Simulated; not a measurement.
**Cost against accuracy in the optics of BiSb (model structure)**

Aim: to see which settings the spectrum of BiSb (model structure) depends on, and what each costs. The cell was made here by substitution or stacking, whether or not such a phase is known.

Calculated with an electronic-structure code; DFT, PBE, plane-wave PAW, default files, scalar-relativistic, independent-particle optical response without local fields.

**1. The starting structure**

The cell holds 2 atoms: 1 Bi and 1 Sb. Its edges and angles: a = 4.477 Å, b = 4.477 Å, c = 26.866 Å, α = 90.0°, β = 90.0°, γ = 60.0°. All As replaced by Bi in a single layer of SbAs. Vacuum lies along c. The height across the vacuum is the one that the program set for its solve, not the one typed.

**2. Relaxation**

The structure was built or cut out here, so it is relaxed before any spectrum is computed.

This step: DFT, PBE, plane-wave PAW, default files, scalar-relativistic, relaxation.

The input, input.yaml:

```yaml
crystal:
  lattice:
    - [4.47669831, 0.0, 0.0]
    - [2.23834915, 3.87693447, 0.0]
    - [0.0, 0.0, 17.39222307]
  atoms:
    - { symbol: Bi, position: [0.0, 0.0, 0.45592673] }
    - { symbol: Sb, position: [0.66666667, 0.66666667, 0.54407327] }
  periodic: [true, true, false]
kpoints:
  mp_grid: { grid: [7, 7, 1] }
scf:
  occupations: { method: fermi_dirac, width: 0.05 }
hamiltonian:
  xc: pbe
  pseudopotentials: { kind: paw }
output:
  forces: true
  stress: true
relax:
  f_tol: 0.02
  max_steps: 50
  cell: {}
```

The run is started by

```console
$ dft run input.yaml --threads 4 --pin off --max-ram 8192MiB --backend cpu --events-out ev --progress --plain --runs-dir out
```

Numbers of over 12 decimals in the logs are rounded to 6 here.

What it wrote:

```text
[...]
F+E_penalty+E_count = -18880.82533903 eV   max|allowed force component| = 3.785e-3 eV/Å   (the final SCF, on the basis selected at the relaxed cell)
  cell:  # Å, volume = 418.9701 Å³
    - [4.243495, 2.7363724615311758e-9, 0]
    - [2.121747, 3.674974, 0]
    - [0, 0, 26.866129]
  atoms:
    - { symbol: Bi, position: [5.08852218241229e-17, 5.551115102446268e-17, 0.292494] }
    - { symbol: Sb, position: [0.666667, 0.666667, 0.354873] }
[key lines of the parts left out:]
SCF converged after 8 iterations
Free energy (F): -18880.825339 eV
Fermi energy:    -4.012452 eV
P = ½ c Tr σ = 0.0004 N/m
```

Wall time 11 s (4 threads of Intel Xeon Platinum 8488C (Sapphire Rapids), shared host); peak memory 0.73 GiB.

With the open boundary the program solves in a cell lengthened to 26.9 Å along the normal; volumes below are of that cell.

Step by step:

| step | energy less that of the first step (eV) | largest force component (eV/Å) | volume (Å³) |
| --- | --- | --- | --- |
| 1 | 0.0000 | 0.4085 | 466.28 |
| 2 | -0.0054 | 1.0341 | 440.10 |
| 3 | -0.0787 | 0.2266 | 440.99 |
| 4 | -0.0982 | 0.0335 | 430.02 |
| 5 | -0.1042 | 0.0395 | 419.23 |
| 6 | -0.1043 | 0.0035 | 418.97 |
| 7* | -0.1029 | 0.0038 | 418.97 |

Relaxation steps marked * repeat the geometry before them on a plane-wave basis chosen anew for their cell, so energy and pressure can jump there.

Forces are held to the 6 operations that the run works with; a distortion that breaks them can't arise in this run.

```csv
cell as run,before,after,change
a (Å),4.477,4.243,-5.2 %
b (Å),4.477,4.243,-5.2 %
```

The atoms that moved most (Å, along periodic axes as changes of fractional coordinates times the final cell, across vacuum about the mean position):

| atom | dx | dy | dz | length |
| --- | --- | --- | --- | --- |
| Bi1 | 0.000 | 0.000 | -0.071 | 0.071 |
| Sb2 | 0.000 | 0.000 | 0.071 | 0.071 |

The relaxed structure:

```
Bi Sb
1.0
     4.24349    0.00000    0.00000
     2.12175    3.67497    0.00000
     0.00000    0.00000   26.86613
Bi Sb
1 1
Direct
  0.00000 0.00000 0.29249
  0.66667 0.66667 0.35487
```

The relaxation ends with a largest force component of 0.0038 eV/Å.

**3. Spectrum**

With the density converged, the vertical transitions are summed over the zone.

This step: DFT, PBE, plane-wave PAW, default files, scalar-relativistic, independent-particle optical response without local fields.

The input, input.yaml:

```yaml
crystal:
  lattice:
    - [4.2434945339, 2.7e-09, 0.0]
    - [2.1217472646, 3.6749740685, 0.0]
    - [0.0, 0.0, 26.8661285731]
  atoms:
    - { symbol: Bi, position: [0.0, 0.0, 0.2924935331] }
    - { symbol: Sb, position: [0.6666666667, 0.6666666667, 0.3548726485] }
  periodic: [true, true, false]
kpoints:
  mp_grid: { grid: [7, 7, 1] }
scf:
  occupations: { method: fixed }
hamiltonian:
  xc: pbe
  pseudopotentials: { kind: paw }
output:
  optics:
    e_range: [0, 10]
    de: 0.05
    sigma: 0.15
    nscf_kmesh: { grid: [15, 15, 1] }
    bands: { spectra_wanted_up_to: 10 }
```

What it wrote:

```text
[...]
Crystal: 2 atoms, lattice volume = 418.970 Å³
Basis set: ecut = 420 eV, 8159 PW (Γ)
Bands: 19, of which v1, the nominal top of the filled ones, is band 15 counted from 1 (14 counted from 0)
[...]
k-points: 8 of 49 (time reversal used)
[...]
SCF 1 converged in 11 iterations: F = -18880.825346 eV  dr2 = 6.99e-13
[...]
SCF converged after 11 iterations
Free energy (F): -18880.825346 eV
[...]
Fermi energy:    -4.512148 eV
[...]
(head of the table of spectra)
# eps_inf(xx yy zz) = 4.424565 4.424565 2.324923
# eps_inf_bands = all
# eps_inf_summed_bands(xx yy zz) = 4.395610 4.395610 2.296432
# eps_inf_completed(xx yy zz) = 4.424565 4.424565 2.324923
# k_sum = mesh_cells
# eps2_relative_error = 0.0006
# eps_inf_relative_error = 0.0039
# f_sum_n_eff(xx yy zz) = 13.847542 13.847542 13.893723 of n_electrons = 30.000000
# f_sum_n_eff_momentum_only(xx yy zz) = 9.277775 9.277775 9.283338
# n_bands = 55
# n_bands_set_by = photon_energy
# valid_up_to_ev = 15.400996
# evaluated_top_ev = 45.350000
# all_electron_strengths = true
# band_completion = completed
# lanczos_steps = 7
# wanted_up_to_ev = 10.000000
# change_inside_cells = 0.0004 (estimated)
```

It took 33 s on 4 threads; peak memory 1.6 GiB.

Read-outs, printed or worked out from the files:

| Item | Value |
| --- | --- |
| static polarisability along x | 7.322 Å |
| onset (0.5 % absorbance, or the direct gap if higher) | 0.9780 eV |
| strongest absorbance peak | 3.180 eV |
| peak absorbance | 19.06 % |
| least direct gap on the mesh | 0.9780 eV |
| bands summed | 55 |
| spectra valid up to | 15.40 eV |
| program's estimate of the k-sum error in Im epsilon | 0.06 % |
| electrons in the f-sum | 13.85 |

The absorbance of the free sheet, E ∥ x or y has structure finer than the step of the table below, so its rows give means over 0.25 eV, whole bins alone (the curve runs from 0 to 10 eV). Peaks (eV: height): 2.100: 17.2, 3.200: 19.0, 6.550: 5.78.

The absorbance of the free sheet, E ∥ x or y by photon energy; means over each step:

photon energy (eV), absorbance of the free sheet, E ∥ x or y (%) and a bar:
```
     0.50        0.0 
     0.75        0.1 
     1.00        1.5 ###
     1.25        2.6 ####
     1.50        2.7 #####
     1.75        5.2 #########
     2.00       14.5 #########################
     2.25       15.0 ##########################
     2.50       12.5 #####################
     2.75       13.1 ######################
     3.00       16.0 ###########################
     3.25       17.6 ##############################
     3.50       12.0 ####################
     3.75       11.4 ####################
     4.00       12.1 #####################
     4.25       10.2 #################
     4.50        9.2 ################
     4.75        8.4 ##############
     5.00        5.3 #########
     5.25        3.6 ######
     5.50        3.2 #####
     5.75        2.4 ####
     6.00        2.2 ####
     6.25        2.9 #####
     6.50        5.3 #########
     6.75        5.0 #########
     7.00        5.3 #########
     7.25        3.9 #######
     7.50        2.9 #####
     7.75        2.7 #####
     8.00        3.2 #####
     8.25        3.6 ######
     8.50        3.6 ######
     8.75        3.8 #######
     9.00        3.5 ######
     9.25        2.5 ####
     9.50        2.1 ####
     9.75        2.3 ####
```

**4. Functional PBEsol**

Another local or semilocal functional on the same cell shows how much of the result is the choice of functional.

This step: DFT, PBEsol, plane-wave PAW, default files, scalar-relativistic, independent-particle optical response without local fields.

input.yaml: that of step 3 with these lines changed.

```diff
@@ -14,3 +14,3 @@
 hamiltonian:
-  xc: pbe
+  xc: pbesol
   pseudopotentials: { kind: paw }
```

What it wrote:

```text
[...]
Crystal: 2 atoms, lattice volume = 418.970 Å³
Basis set: ecut = 420 eV, 8159 PW (Γ)
Bands: 19, of which v1, the nominal top of the filled ones, is band 15 counted from 1 (14 counted from 0)
[...]
k-points: 8 of 49 (time reversal used)
[...]
SCF 1 converged in 12 iterations: F = -18649.647987 eV  dr2 = 2.39e-13
[...]
SCF converged after 12 iterations
Free energy (F): -18649.647987 eV
[...]
Fermi energy:    -4.572576 eV
[...]
(head of the table of spectra)
# eps_inf(xx yy zz) = 4.517247 4.517247 2.315348
# eps_inf_bands = all
# eps_inf_summed_bands(xx yy zz) = 4.487989 4.487989 2.286600
# eps_inf_completed(xx yy zz) = 4.517247 4.517247 2.315348
# k_sum = mesh_cells
# eps2_relative_error = 0.0006
# eps_inf_relative_error = 0.0039
# f_sum_n_eff(xx yy zz) = 13.794457 13.794457 13.849280 of n_electrons = 30.000000
# f_sum_n_eff_momentum_only(xx yy zz) = 9.256140 9.256140 9.260856
# n_bands = 54
# n_bands_set_by = photon_energy
# valid_up_to_ev = 15.288305
# evaluated_top_ev = 45.200000
# all_electron_strengths = true
# band_completion = completed
# lanczos_steps = 7
# wanted_up_to_ev = 10.000000
# change_inside_cells = 0.0005 (estimated)
```

Elapsed: 32 s, on 4 threads; peak memory 1.6 GiB.

This step gave:

```
static polarisability along x                         : 7.520 Å
onset (0.5 % absorbance, or the direct gap if higher) : 0.9488 eV
strongest absorbance peak                             : 3.157 eV
peak absorbance                                       : 19.11 %
least direct gap on the mesh                          : 0.9488 eV
bands summed                                          : 54
spectra valid up to                                   : 15.29 eV
electrons in the f-sum                                : 13.79
```

The absorbance of the free sheet has structure finer than the step of the table below, so its rows give means over 0.25 eV, whole bins alone (the curve runs from 0 to 10 eV). Peaks (eV: height): base run 2.100: 17.2, 3.200: 19.0, 6.550: 5.78; functional PBEsol 2.100: 17.3, 3.150: 19.1, 6.550: 6.09.

The runs together. Table of absorbance of the free sheet by photon energy; means over each step:

```
photon energy (eV)  base run (%)  functional PBEsol (%)
              0.50        1.5e-4                 4.1e-4
              0.75         0.100                  0.162
              1.00          1.49                   1.72
              1.25          2.59                   2.60
              1.50          2.72                   2.76
              1.75          5.16                   5.84
              2.00          14.5                   15.2
              2.25          15.0                   14.8
              2.50          12.5                   12.5
              2.75          13.1                   13.4
              3.00          16.0                   16.5
              3.25          17.6                   17.2
              3.50          12.0                   11.7
              3.75          11.4                   11.5
              4.00          12.1                   11.9
              4.25          10.2                   9.97
              4.50          9.24                   9.07
              4.75          8.37                   8.20
              5.00          5.27                   5.11
              5.25          3.59                   3.46
              5.50          3.20                   3.15
              5.75          2.44                   2.44
              6.00          2.23                   2.27
              6.25          2.94                   2.95
              6.50          5.29                   5.45
              6.75          5.03                   5.31
              7.00          5.31                   5.24
              7.25          3.93                   3.66
              7.50          2.90                   2.74
              7.75          2.65                   2.58
              8.00          3.18                   3.13
              8.25          3.60                   3.57
              8.50          3.59                   3.59
              8.75          3.84                   3.73
              9.00          3.47                   3.36
              9.25          2.50                   2.50
              9.50          2.12                   2.08
              9.75          2.33                   2.29
```

The static polarisability goes from 7.32 to 7.52 Å, the least direct gap goes from 0.978 to 0.949 eV, the onset goes from 0.978 to 0.949 eV and the strongest peak goes from 3.18 to 3.16 eV, at about the same cost.

**5. Coarser mesh, 6×6×1**

The spectrum is a sum over the zone, so the mesh is the first thing to converge.

This step: DFT, PBE, plane-wave PAW, default files, scalar-relativistic, independent-particle optical response without local fields.

input.yaml: that of step 4 with these lines changed.

```diff
@@ -14,3 +14,3 @@
 hamiltonian:
-  xc: pbesol
+  xc: pbe
   pseudopotentials: { kind: paw }
@@ -21,3 +21,3 @@
     sigma: 0.15
-    nscf_kmesh: { grid: [15, 15, 1] }
+    nscf_kmesh: { grid: [6, 6, 1] }
     bands: { spectra_wanted_up_to: 10 }
```

What it wrote:

```text
[...]
Crystal: 2 atoms, lattice volume = 418.970 Å³
Basis set: ecut = 420 eV, 8159 PW (Γ)
Bands: 19, of which v1, the nominal top of the filled ones, is band 15 counted from 1 (14 counted from 0)
[...]
k-points: 8 of 49 (time reversal used)
[...]
SCF 1 converged in 11 iterations: F = -18880.825346 eV  dr2 = 6.99e-13
[...]
SCF converged after 11 iterations
Free energy (F): -18880.825346 eV
[...]
Fermi energy:    -4.512148 eV
[...]
(head of the table of spectra)
# eps_inf(xx yy zz) = 4.425457 4.425457 2.325187
# eps_inf_bands = all
# eps_inf_summed_bands(xx yy zz) = 4.396496 4.396496 2.296669
# eps_inf_completed(xx yy zz) = 4.425457 4.425457 2.325187
# k_sum = mesh_cells
# eps2_relative_error = 0.0034
# eps_inf_relative_error = 0.0039
# f_sum_n_eff(xx yy zz) = 13.863364 13.863364 13.900139 of n_electrons = 30.000000
# f_sum_n_eff_momentum_only(xx yy zz) = 9.275963 9.275963 9.285143
# n_bands = 55
# n_bands_set_by = photon_energy
# valid_up_to_ev = 15.429527
# evaluated_top_ev = 45.450000
# all_electron_strengths = true
# band_completion = completed
# lanczos_steps = 7
# wanted_up_to_ev = 10.000000
# change_inside_cells = 0.0011 (estimated)
```

The job ended after 12 s (4 threads; peak memory 1 GiB).

Numbers from this step:

```
static polarisability along x                         : 7.323 Å
onset (0.5 % absorbance, or the direct gap if higher) : 0.9780 eV
strongest absorbance peak                             : 3.180 eV
peak absorbance                                       : 19.06 %
least direct gap on the mesh                          : 0.9780 eV
bands summed                                          : 55
spectra valid up to                                   : 15.43 eV
program's estimate of the k-sum error in Im epsilon   : 0.34 %
electrons in the f-sum                                : 13.86
```

The absorbance of the free sheet has structure finer than the step of the table below, so its rows give means over 0.5 eV, whole bins alone (the curve runs from 0 to 10 eV). Peaks (eV: height): base run 2.10: 17.2, 3.20: 19.0, 6.55: 5.78; coarser mesh, 6×6×1 2.10: 17.2, 3.20: 19.0, 6.55: 5.77.

The runs together. The absorbance of the free sheet by photon energy; means over each step:

| photon energy (eV) | base run (%) | coarser mesh, 6×6×1 (%) |
| --- | --- | --- |
| 0.5 | 0.00283 | 0.00304 |
| 1.0 | 1.43 | 1.43 |
| 1.5 | 2.90 | 2.91 |
| 2.0 | 13.0 | 13.0 |
| 2.5 | 13.0 | 13.0 |
| 3.0 | 16.0 | 16.0 |
| 3.5 | 12.8 | 12.8 |
| 4.0 | 11.7 | 11.7 |
| 4.5 | 9.27 | 9.26 |
| 5.0 | 5.49 | 5.50 |
| 5.5 | 3.13 | 3.13 |
| 6.0 | 2.31 | 2.32 |
| 6.5 | 4.76 | 4.77 |
| 7.0 | 4.98 | 4.98 |
| 7.5 | 2.98 | 2.99 |
| 8.0 | 3.18 | 3.18 |
| 8.5 | 3.62 | 3.63 |
| 9.0 | 3.39 | 3.39 |
| 9.5 | 2.19 | 2.20 |

The static polarisability stays at 7.32 Å, the least direct gap stays at 0.978 eV, the onset stays at 0.978 eV and the strongest peak stays at 3.18 eV, in 35 % of the base run's time.

[end of part 1 of 2]

[Logs are printed without paths, hosts, clocks, repeated set-up lines and the standing remarks that a program may print on its own settings, such as how far it seeks lower states.]

[Hosts, paths, dates, database ids (printed as entryN), source tags and the programs' standing remarks are cut or masked in the printed files.]
